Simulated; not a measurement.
## Sr2NiWO6: parallel and opposed starts

Wanted: the moments of Sr2NiWO6 and the energy of each order that was tried.

Method: PBE with U = 6 eV on Ni d; plane-wave spin-polarised DFT, collinear, default PAW files, self-consistent single point.

Experimental background.

For Sr2NiWO6, tetragonal B-site ordered double perovskite (solid-state synthesised polycrystal, 1.5 K), “Type-II antiferromagnetic ordering in double perovskite oxide Sr2NiWO6” (2023, arxiv:2303.14370) gives, by neutron powder diffraction, Rietveld refinement: moment (ordered moment per Ni2+) 1.9 ± 0.2 μB.

## 1. The starting structure

It takes space group I4/m (No. 87, tetragonal). Conventional cell: a = 5.557 Å, b = 5.557 Å, c = 7.913 Å, α = 90.00°, β = 90.00°, γ = 90.00°. Nearest to Sr lie 12 O at 2.62 to 2.97 Å. Nearest to Ni lie 6 O at 2.02 to 2.04 Å. W has 6 O at 1.92 to 1.94 Å nearest. Nearest to O lie 1 W at 1.92 Å and 1 Ni at 2.04 Å and 4 Sr at 2.62 to 2.97 Å. Nearest to O lie 1 W at 1.94 Å and 1 Ni at 2.02 Å and 4 Sr at 2.78 Å. Farther neighbours and most contacts between anions are not listed.

## 2. Run 1 (ferro +)

The density is converged from the given moments; the state reached depends on that start.

All moments start parallel, the simplest order.

input.yaml reads:

```yaml
crystal:
  lattice:
    - [-2.77855, 2.77855, 3.95655]
    - [2.77855, -2.77855, 3.95655]
    - [2.77855, 2.77855, -3.95655]
  atoms:
    - { symbol: Sr, position: [0.75, 0.25, 0.5] }
    - { symbol: Sr, position: [0.25, 0.75, 0.5] }
    - { symbol: Ni, position: [0.0, 0.0, 0.0], spin: 2.0 }
    - { symbol: W, position: [0.5, 0.5, 0.0] }
    - { symbol: O, position: [0.227, 0.289, 0.516] }
    - { symbol: O, position: [0.289, 0.773, 0.062] }
    - { symbol: O, position: [0.773, 0.711, 0.484] }
    - { symbol: O, position: [0.711, 0.227, 0.938] }
    - { symbol: O, position: [0.255, 0.255, 0.0] }
    - { symbol: O, position: [0.745, 0.745, 0.0] }
magnetization:
  spin_polarized: true
kpoints:
  mp_grid: { grid: [6, 6, 6] }
hamiltonian:
  xc: pbe
  hubbard: { sites: [{ species: Ni, l: d, u_eff: 6.0 }] }
scf:
  occupations: { method: fermi_dirac, width: 0.1 }
checkpoint:
  write: ground.run
  compress: false
  write_wavefunctions: false
  write_every: 100000
```

Run with:

```
dft run input.yaml --threads 4 --pin off --max-ram 15360MiB --backend cpu --events-out ev --progress --plain --runs-dir out
```

Numbers of over 12 decimals in the logs are rounded to 6 here.

The program printed:

```text
Sr: projections on atomic orbitals take those of the free atom [Ar 3d10] 4s2 4p6 5s2, of charge +0.00 (hamiltonian.pseudopotentials.projection_atoms); the dataset's partial waves leave at most 2.8e-6 of an orbital's norm unspanned inside its sphere
Ni: projections on atomic orbitals take those of the free atom [Ne] 3s2 3p6 3d8 4s2, of charge +0.00 (hamiltonian.pseudopotentials.projection_atoms); the dataset's partial waves leave at most 1.6e-6 of an orbital's norm unspanned inside its sphere
W: projections on atomic orbitals take those of the free atom [Kr 4d10 4f14] 5s2 5p6 5d4 6s2, of charge +0.00 (hamiltonian.pseudopotentials.projection_atoms); the dataset's partial waves leave at most 6.5e-5 of an orbital's norm unspanned inside its sphere
O: projections on atomic orbitals take those of the free atom [He] 2s2 2p4, of charge +0.00 (hamiltonian.pseudopotentials.projection_atoms); the dataset's partial waves leave at most 1.9e-8 of an orbital's norm unspanned inside its sphere
Engine: dft, aarch64-unknown-linux-gnu
Pseudopotentials: kind: paw
Pseudopotential: Sr, paw, valence charge 10, recommended cutoff 420 eV (normal), Sr.paw
Pseudopotential: Ni, paw, valence charge 18, recommended cutoff 420 eV (normal), Ni.paw
Pseudopotential: W, paw, valence charge 14, recommended cutoff 420 eV (normal), W.paw
Pseudopotential: O, paw, valence charge 6, recommended cutoff 420 eV (normal), O.paw
Functional definition: PBE
  parameter kappa = 0.804
  parameter beta = 0.066725
  exchange = pbe_x(kappa = kappa, mu = beta*pi^2/3)
  correlation = pbe_c(beta = beta)
Crystal: 10 atoms, lattice volume = 122.184 Å³
Basis set: ecut = 420 eV, 2421 PW (Γ)
Bands: 55, of which v1, the nominal top of the filled ones, is band 44 counted from 1 (43 counted from 0)
Symmetry: 8 space group operations
Space group: I4/m (ITA 87), of the structure as read, at distance tolerance 5.0e-5 Å
Magnetic group: BNS 87.75 (UNI 735), of the structure as read, at distance tolerance 5.0e-5 Å
k-points: 36 of 216
Non-local potential: Sr, projectors of the file, l = 0: 3, l = 1: 2, l = 2: 2
Non-local potential: Ni, projectors of the file, l = 0: 3, l = 1: 2, l = 2: 3, l = 3: 1
Non-local potential: W, projectors of the file, l = 0: 3, l = 1: 2, l = 2: 2, l = 3: 1
Non-local potential: O, projectors of the file, l = 0: 2, l = 1: 2, l = 2: 1
PAW form: soft (Blöchl's): semilocal exchange-correlation on the pseudo side does not see the compensation charge
PAW one-centre angular grid: Sr, 110 points (default); XC on 64 Gauss nodes
PAW one-centre angular grid: Ni, 590 points (default); XC on 64 Gauss nodes
PAW one-centre angular grid: W, 590 points (default); XC on 64 Gauss nodes
PAW one-centre angular grid: O, 110 points (default); XC on 64 Gauss nodes
Initial density: superposition of atomic densities (chi_scale 0.1, normalization cell, long waves kept (reshape's long-wave potential 0.01 eV rms))
Starting moments: Σ|m| = 2 μB on 1 of 10 sites
Initial wavefunctions: pseudopotential atomic-orbital guess
Functional: x = pbe(κ = 0.804, μ = 0.219515), c = pbe(β = 0.066725)
SCF iter   1: F=—  HF=-26736.791621 eV  |F-HF|=—  |Δ(HF+E_count)|=         —  Δρ=1.95e-1 (↑5.90e-2 ↓1.95e-1)  dr2=8.40e1  dr2_m=6.41e0  M=0.621 μB ∫|m|=0.637 μB  β_m=0.30  ethr=3.10e-3  ⟨swp⟩=8.2  Hψ=18158  notcnv=0
preconditioner: auto → Kerker (q_TF=auto, 2.583 Å⁻¹)  [metal: Δε(μ)=0.004 eV  Ē_g=14.244 eV  σ=0.100 eV  W_gap=0.01  n_scr=26 (ndim 8)  ℏωp=27.7 eV  f_vac=0.000  D(μ)=7.23/eV (n_scr^D=64)]
spin=Collinear: Kerker preconditioning applied to the charge; magnetization (m = ρ↑ − ρ↓) channel mixes plain (no charge-response kernel on spin).
SCF iter   2: F=—  HF=-26726.533893 eV  |F-HF|=—  |Δ(HF+E_count)|=    1.03e1  Δρ=4.78e-2 (↑3.85e-2 ↓4.78e-2)  dr2=1.56e1  dr2_m=3.34e-1  M=1.965 μB ∫|m|=1.995 μB  β_m=1.00  ethr=3.10e-3  ⟨swp⟩=4.0  Hψ=10039  notcnv=0  defer=217
preconditioner: auto → Resta (q_TF=auto, 2.583 Å⁻¹)  ε∞=5.2  [insulator: Δε(μ)=0.303 eV  Ē_g=13.492 eV  σ=0.100 eV  W_gap=0.62  n_scr=26 (ndim 8)  ℏωp=27.7 eV  f_vac=0.000  D(μ)=0.34/eV (n_scr^D=0)  ε∞_Penn≈5.2]
spin=Collinear: Resta preconditioning applied to the charge; magnetization (m = ρ↑ − ρ↓) channel mixes plain (no charge-response kernel on spin).
SCF iter   3: F=—  HF=-26723.958381 eV  |F-HF|=—  |Δ(HF+E_count)|=    2.58e0  Δρ=2.47e-2 (↑2.36e-2 ↓2.47e-2)  dr2=4.80e0  dr2_m=3.84e-2  M=1.997 μB ∫|m|=2.083 μB  β_m=1.00  ethr=3.10e-3  ⟨swp⟩=3.5  Hψ=8889  notcnv=0  defer=172
SCF iter   4: F=—  HF=-26723.552533 eV  |F-HF|=—  |Δ(HF+E_count)|=   4.06e-1  Δρ=1.53e-2 (↑1.26e-2 ↓1.53e-2)  dr2=5.28e-1  dr2_m=7.09e-2  M=2.000 μB ∫|m|=2.095 μB  β_m=1.00  ethr=3.10e-3  ⟨swp⟩=5.7  Hψ=9378  notcnv=0  defer=174
SCF iter   5: F=—  HF=-26724.134779 eV  |F-HF|=—  |Δ(HF+E_count)|=   5.82e-1  Δρ=1.62e-2 (↑1.00e-2 ↓1.62e-2)  dr2=7.59e-1  dr2_m=2.04e-2  M=2.000 μB ∫|m|=2.089 μB  β_m=1.00  ethr=5.99e-4  ⟨swp⟩=4.2  Hψ=8997  notcnv=0  defer=118
SCF iter   6: F=—  HF=-26724.355715 eV  |F-HF|=—  |Δ(HF+E_count)|=   2.21e-1  Δρ=6.14e-3 (↑4.60e-3 ↓6.14e-3)  dr2=2.30e-1  dr2_m=2.41e-3  M=2.000 μB ∫|m|=2.075 μB  β_m=1.00  ethr=5.99e-4  ⟨swp⟩=4.8  Hψ=8991  notcnv=0  defer=92
SCF iter   7: F=—  HF=-26724.504524 eV  |F-HF|=—  |Δ(HF+E_count)|=   1.49e-1  Δρ=3.02e-3 (↑2.87e-3 ↓3.02e-3)  dr2=6.10e-2  dr2_m=3.83e-5  M=2.000 μB ∫|m|=2.067 μB  β_m=0.30  ethr=2.61e-4  ⟨swp⟩=3.5  Hψ=8549  notcnv=0  defer=95
Mixer restart at iter 7: flushing history
spin-set hold released at iteration 7 (site moments contracting): the magnetisation degrees of freedom join the quasi-Newton model from the next iteration; the mixer history was flushed
SCF iter   8: F=—  HF=-26724.603977 eV  |F-HF|=—  |Δ(HF+E_count)|=   9.95e-2  Δρ=1.69e-3 (↑1.61e-3 ↓1.69e-3)  dr2=1.37e-2  dr2_m=8.52e-4  M=2.000 μB ∫|m|=2.067 μB  β_m=0.65  ethr=6.93e-5  ⟨swp⟩=2.0  Hψ=5000  notcnv=0  defer=95
SCF iter   9: F=—  HF=-26724.736448 eV  |F-HF|=—  |Δ(HF+E_count)|=   1.32e-1  Δρ=2.90e-3 (↑2.90e-3 ↓1.97e-3)  dr2=1.43e-2  dr2_m=7.52e-4  M=2.000 μB ∫|m|=2.060 μB  β_m=0.62  ethr=1.56e-5  ⟨swp⟩=2.0  Hψ=7285  notcnv=0  defer=95
[...]
SCF iter  11: F=—  HF=-26724.734404 eV  |F-HF|=—  |Δ(HF+E_count)|=   6.24e-4  Δρ=4.18e-4 (↑4.18e-4 ↓2.48e-4)  dr2=4.44e-4  dr2_m=2.05e-5  M=2.000 μB ∫|m|=2.056 μB  β_m=0.61  ethr=3.24e-6  ⟨swp⟩=2.1  Hψ=7065  notcnv=0  defer=96
SCF iter  12: F=—  HF=-26724.734348 eV  |F-HF|=—  |Δ(HF+E_count)|=   5.55e-5  Δρ=1.22e-4 (↑8.69e-5 ↓1.22e-4)  dr2=5.46e-5  dr2_m=3.46e-6  M=2.000 μB ∫|m|=2.056 μB  β_m=0.74  ethr=5.04e-7  ⟨swp⟩=2.0  Hψ=5436  notcnv=0  defer=96
SCF iter  13: F=—  HF=-26724.734351 eV  |F-HF|=—  |Δ(HF+E_count)|=   2.92e-6  Δρ=7.55e-5 (↑2.77e-5 ↓7.55e-5)  dr2=6.50e-6  dr2_m=1.12e-6  M=2.000 μB ∫|m|=2.055 μB  β_m=0.87  ethr=6.20e-8  ⟨swp⟩=2.0  Hψ=5552  notcnv=0  defer=96
SCF iter  14: F=—  HF=-26724.734360 eV  |F-HF|=—  |Δ(HF+E_count)|=   8.16e-6  Δρ=3.34e-5 (↑6.42e-6 ↓3.34e-5)  dr2=3.94e-7  dr2_m=2.77e-7  M=2.000 μB ∫|m|=2.055 μB  β_m=0.94  ethr=7.38e-9  ⟨swp⟩=2.0  Hψ=7024  notcnv=0  defer=96
SCF iter  15: F=—  HF=-26724.734368 eV  |F-HF|=—  |Δ(HF+E_count)|=   8.25e-6  Δρ=2.36e-5 (↑1.11e-5 ↓2.36e-5)  dr2=5.54e-7  dr2_m=1.16e-7  M=2.000 μB ∫|m|=2.055 μB  β_m=0.97  ethr=1.14e-10  ⟨swp⟩=3.6  Hψ=11004  notcnv=0
SCF iter  16: F=—  HF=-26724.734373 eV  |F-HF|=—  |Δ(HF+E_count)|=   4.79e-6  Δρ=2.42e-5 (↑2.04e-5 ↓2.42e-5)  dr2=1.82e-6  dr2_m=3.64e-8  M=2.000 μB ∫|m|=2.055 μB  β_m=0.87  ethr=4.48e-10  ⟨swp⟩=3.1  Hψ=7876  notcnv=0  defer=96
SCF iter  17: F=—  HF=-26724.734374 eV  |F-HF|=—  |Δ(HF+E_count)|=   1.30e-6  Δρ=6.83e-6 (↑6.39e-6 ↓6.83e-6)  dr2=1.55e-7  dr2_m=2.01e-9  M=2.000 μB ∫|m|=2.055 μB  β_m=0.94  ethr=4.48e-10  ⟨swp⟩=2.6  Hψ=7421  notcnv=0  defer=96
SCF iter  18: F=-26724.734374 eV  HF=-26724.734374 eV  |F-HF|=7.79e-10  |Δ(HF+E_count)|=   7.22e-8  Δρ=8.87e-7 (↑7.59e-7 ↓8.87e-7)  dr2=2.44e-9  dr2_m=1.45e-10  M=2.000 μB ∫|m|=2.055 μB  ethr=1.14e-10  ⟨swp⟩=2.9  Hψ=8111  notcnv=0
SCF 1 converged in 18 iterations: F = -26724.734374 eV  dr2 = 2.44e-9
  greatest PAW one-centre occupation: 1.002 electrons in one spin orbital (limit 2), on the Ni atom at site 2 (counted from 0), in its partial waves of l = 1
Symmetry: 2 space group operations
k-points: 112 of 216
Initial density: read from a saved state, or passed on in memory by an earlier SCF of this step, an earlier step, the calling program or the single point that the run made first
Starting moments: Σ|m| = 2 μB on 1 of 10 sites; this step starts from the density that it was given
Initial wavefunctions: those read from a saved state, or passed on in memory by an earlier step or the calling program
iter 1 solved again at ethr=2.79e-12 eV; its pass at ethr=1.14e-6 eV (dr2=2.45e-9 eV) is discarded
SCF iter   1: F=—  HF=-26724.734374 eV  |F-HF|=—  |Δ(HF+E_count)|=         —  Δρ=8.87e-7 (↑7.48e-7 ↓8.87e-7)  dr2=2.42e-9  dr2_m=1.32e-10  M=2.000 μB ∫|m|=2.055 μB  ethr=2.79e-12  ⟨swp⟩=1.0  Hψ=61911  notcnv=0
preconditioner: auto → Resta (q_TF=auto, 2.583 Å⁻¹)  ε∞=5.2  [insulator: Δε(μ)=2.812 eV  Ē_g=13.598 eV  σ=0.100 eV  W_gap=1.00  n_scr=26 (ndim 8)  ℏωp=27.7 eV  f_vac=0.003  D(μ)=0.00/eV (n_scr^D=0)  ε∞_Penn≈5.2]
spin=Collinear: Resta preconditioning applied to the charge; magnetization (m = ρ↑ − ρ↓) channel mixes plain (no charge-response kernel on spin).
an SCF along what the orbitals of the run's state read of its open shells (or to have them read: on a GPU, or by another smearing), with 6 of the crystal's symmetry operations given up (112 k-points in place of 36), reached no lower state that the run goes on to. This is no proof of a minimum
SCF converged after 18 iterations
Magnetization: 2.0000 μB (45.0000 up, 43.0000 down)
Absolute magnetization: 2.0531 μB (∫|ρ↑−ρ↓|, with the PAW one-centre terms)
Spin contamination: 0.0026 ħ² per cell (⟨S²⟩ above its minimum at these occupations)
Per-site moments (μB) at R_I (Å): [(-0.000768553, 1.081956), (-0.000768553, 1.081956), (1.706430, 0.83235920625), (0.021651, 0.790928), (0.032616, 0.790928), (0.032616, 0.790928), (0.032616, 0.790928), (0.032616, 0.790928), (0.032061, 0.79971766875), (0.032061, 0.79971766875)]
Free energy (F): -26724.734374 eV
Harris-Foulkes:  -26724.734374 eV  (|F-HF|=7.79e-10)
Internal energy: -26724.734373 eV  (E = F + TS)
E sigma→0 (E₀):  -26724.734374 eV
Entropy (-TS):   -0.000001 eV (-0.000 meV/atom)
Fermi energy:    11.912047 eV
--- Per-component energies (eV) ---
  E_band       = -686.373425
  E_kinetic    = 2270.800677
  E_local      = -8749.221700  (includes V_loc(G=0)·N_el)
  E_nonlocal   = 1329.581298
  E_hartree    = 3333.502984
  E_xc         = -1142.744309
  E_vxc        = -1239.232504  (∫ρ·V_xc dr)
  E_hubbard    = 0.840836  (on-site DFT+U / exact-exchange correction)
  E_vhub       = -22.999650  (the Hubbard potential's part of the band-sum identity)
  E_paw        = -16528.871164  (= ΣΔE_a)
  E_vpaw       = -942.324364  (= ΣTr[D̂ρ^β])
  E_aug_tail   = 0.015396  (compensation charges beyond the density's cutoff)
  E_ewald      = -7238.638391
  E_smearing   = -0.000001  (= −TS)
  E_closure    = -0.000000  (closes the sum)
  Σ components = -26724.734374   (vs F -26724.734374, Δ=0.00e0)
Occupation matrices written to <dir>
```

Elapsed: 27 s, on 4 threads of Arm Neoverse V2, shared host; peak memory 2.6 GiB.

Site moment by atom:

| atom | site moment (μB) |
| --- | --- |
| Sr1 | 0.00 |
| Sr2 | 0.00 |
| Ni3 | 1.71 |
| W4 | 0.02 |
| O5 | 0.03 |
| O6 | 0.03 |
| O7 | 0.03 |
| O8 | 0.03 |
| O9 | 0.03 |
| O10 | 0.03 |

The run ends ferromagnetic, with moments up to 1.71 μB.

## 3. Run 2 (antiferro q=(0,0,1/2) +−)

Wavevectors q are in fractions of the reciprocal vectors of the first cell as typed.

Now an order with opposed moments, at the same cutoff and smearing.

The shells start from the occupation matrices of the lowest run so far, in the hope that the orders share one orbital state.

The cell is doubled to 20 atoms to hold this order.

input.yaml reads:

```yaml
crystal:
  lattice:
    - [-2.77855, 2.77855, 3.95655]
    - [2.77855, -2.77855, 3.95655]
    - [5.5571, 5.5571, -7.9131]
  atoms:
    - { symbol: Sr, position: [0.75, 0.25, 0.25] }
    - { symbol: Sr, position: [0.75, 0.25, 0.75] }
    - { symbol: Sr, position: [0.25, 0.75, 0.25] }
    - { symbol: Sr, position: [0.25, 0.75, 0.75] }
    - { symbol: Ni, position: [0.0, 0.0, 0.0], spin: 2.0 }
    - { symbol: Ni, position: [0.0, 0.0, 0.5], spin: -2.0 }
    - { symbol: W, position: [0.5, 0.5, 0.0] }
    - { symbol: W, position: [0.5, 0.5, 0.5] }
    - { symbol: O, position: [0.227, 0.289, 0.258] }
    - { symbol: O, position: [0.227, 0.289, 0.758] }
    - { symbol: O, position: [0.289, 0.773, 0.031] }
    - { symbol: O, position: [0.289, 0.773, 0.531] }
    - { symbol: O, position: [0.773, 0.711, 0.242] }
    - { symbol: O, position: [0.773, 0.711, 0.742] }
    - { symbol: O, position: [0.711, 0.227, 0.469] }
    - { symbol: O, position: [0.711, 0.227, 0.969] }
    - { symbol: O, position: [0.255, 0.255, 0.0] }
    - { symbol: O, position: [0.255, 0.255, 0.5] }
    - { symbol: O, position: [0.745, 0.745, 0.0] }
    - { symbol: O, position: [0.745, 0.745, 0.5] }
magnetization:
  spin_polarized: true
kpoints:
  mp_grid: { grid: [6, 6, 3] }
hamiltonian:
  xc: pbe
  hubbard:
    occupation_matrices:
      a2_more:
        matrix:
          - [0.9942, 0.0, 0.0, 0.0, 0.0]
          - [0.0, 0.9956, 0.0, 0.0, 0.0]
          - [0.0, 0.0, 0.9956, 0.0, 0.0]
          - [0.0, 0.0, 0.0, 0.9964, 0.0004]
          - [0.0, 0.0, 0.0, 0.0004, 0.9941]
      a2_less:
        matrix:
          - [0.1386, 0.0, 0.0, 0.0, 0.0]
          - [0.0, 0.9927, 0.0, 0.0, 0.0]
          - [0.0, 0.0, 0.9927, 0.0, 0.0]
          - [0.0, 0.0, 0.0, 0.9475, -0.1934]
          - [0.0, 0.0, 0.0, -0.1934, 0.1798]
    sites:
      - { site: 4, l: d, u_eff: 6.0, starting_ns: [{ spin: up, occupation_matrix: a2_more }, { spin: down, occupation_matrix: a2_less }] }
      - { site: 5, l: d, u_eff: 6.0, starting_ns: [{ spin: up, occupation_matrix: a2_less }, { spin: down, occupation_matrix: a2_more }] }
scf:
  occupations: { method: fermi_dirac, width: 0.1 }
  lower_state_search: "off"
checkpoint:
  write: ground.run
  compress: false
  write_wavefunctions: false
  write_every: 100000
```

The program printed:

```text
[...]
Crystal: 20 atoms, lattice volume = 244.367 Å³
Basis set: ecut = 420 eV, 4807 PW (Γ)
Bands: 110, of which v1, the nominal top of the filled ones, is band 88 counted from 1 (87 counted from 0)
Symmetry: 4 space group operations
[...]
k-points: 34 of 108
[...]
Starting moments: Σ|m| = 4 μB on 2 of 20 sites
Starting magnetic order: antiferromagnet; a translation exchanges its spin sublattices: spin-degenerate at every k-point
[...]
the translation (0, 0, 0.5) carries every atom to within crystal.symmetry.tolerance of an atom of its element with the starting moment reversed, but both spin channels are solved: the dense FFT box has an odd point count along it
SCF iter   1: F=—  HF=-53470.772923 eV  |F-HF|=—  |Δ(HF+E_count)|=         —  Δρ=1.18e-1 (↑1.18e-1 ↓1.18e-1)  dr2=1.31e2  dr2_m=6.93e0  M=-0.000 μB ∫|m|=2.645 μB  β_m=0.30  ethr=3.10e-3  ⟨swp⟩=7.2  Hψ=33202  notcnv=0  defer=523
[...]
SCF iter  14: F=-53449.470678 eV  HF=-53449.470678 eV  |F-HF|=2.26e-8  |Δ(HF+E_count)|=   1.20e-7  Δρ=2.80e-6 (↑2.80e-6 ↓2.75e-6)  dr2=5.68e-8  dr2_m=1.71e-9  M=0.000 μB ∫|m|=4.095 μB  ethr=5.68e-11  ⟨swp⟩=1.6  Hψ=20416  notcnv=0
SCF 1 converged in 14 iterations: F = -53449.470678 eV  dr2 = 5.68e-8
[...]
SCF converged after 14 iterations
Magnetization: 0.0000 μB (88.0000 up, 88.0000 down)
Absolute magnetization: 4.0921 μB (∫|ρ↑−ρ↓|, with the PAW one-centre terms)
[...]
Per-site moments (μB) at R_I (Å): [(-6.5665732442662576e-9, 1.081956), (-6.566573221787922e-9, 1.081956), (-6.566573270974636e-9, 1.081956), (-6.566573215749689e-9, 1.081956), (1.706327, 0.83235920625), (-1.706327, 0.83235920625), (0.00757488, 0.790928), (-0.00757518, 0.790928), (0.033432, 0.790928), (-0.033434, 0.790928), (0.031762, 0.790928), (-0.031762, 0.790928), (-0.033434, 0.790928), (0.033432, 0.790928), (-0.031762, 0.790928), (0.031762, 0.790928), (0.033646, 0.79971766875), (-0.033644, 0.79971766875), (0.033646, 0.79971766875), (-0.033644, 0.79971766875)]
Free energy (F): -53449.470678 eV
[...]
Internal energy: -53449.470677 eV  (E = F + TS)
E sigma→0 (E₀):  -53449.470677 eV
Entropy (-TS):   -0.000001 eV (-0.000 meV/atom)
Fermi energy:    11.915191 eV
[...]
--- Specified on-site occupations, and those of the state reported ---
  electrons in the specified blocks: 16.4544 specified, 16.4544 found
  site 4 (l=d) ↓: largest change of an orbital's occupation 0.0008; electrons 3.2513 specified, 3.2513 found; spectral distance 0.0002
  site 5 (l=d) ↑: largest change of an orbital's occupation 0.0008; electrons 3.2513 specified, 3.2513 found; spectral distance 0.0002
[...]
Occupation matrices written to <dir>
```

The job ended after 43 s (4 threads; peak memory 2 GiB).

Site moment by atom:

| atom | site moment (μB) |
| --- | --- |
| Sr1 | 0.00 |
| Sr2 | 0.00 |
| Sr3 | 0.00 |
| Sr4 | 0.00 |
| Ni5 | 1.71 |
| Ni6 | -1.71 |
| W7 | 0.01 |
| W8 | -0.01 |
| O9 | 0.03 |
| O10 | -0.03 |
| O11 | 0.03 |
| O12 | -0.03 |
| O13 | -0.03 |
| O14 | 0.03 |
| O15 | -0.03 |
| O16 | 0.03 |
| O17 | 0.03 |
| O18 | -0.03 |
| O19 | 0.03 |
| O20 | -0.03 |

The run ends antiferromagnetic, with moments up to 1.71 μB, 0.0965 meV an atom below the first run in free energy.

(Part 1 of 2 ends here.)

[Logs and program files are shortened in this print: banners, set-up blocks, solver, clock and traceback lines can be left out without a mark of their own.]

[Logs are printed without paths, hosts, clocks, repeated set-up lines and the standing remarks that a program may print on its own settings, such as how far it seeks lower states.]

[Hosts, paths, dates, database ids (printed as entryN), source tags and the programs' standing remarks are cut or masked in the printed files.]

[Where a cell is said to come from a database of computed structures, the database is the Materials Project.]
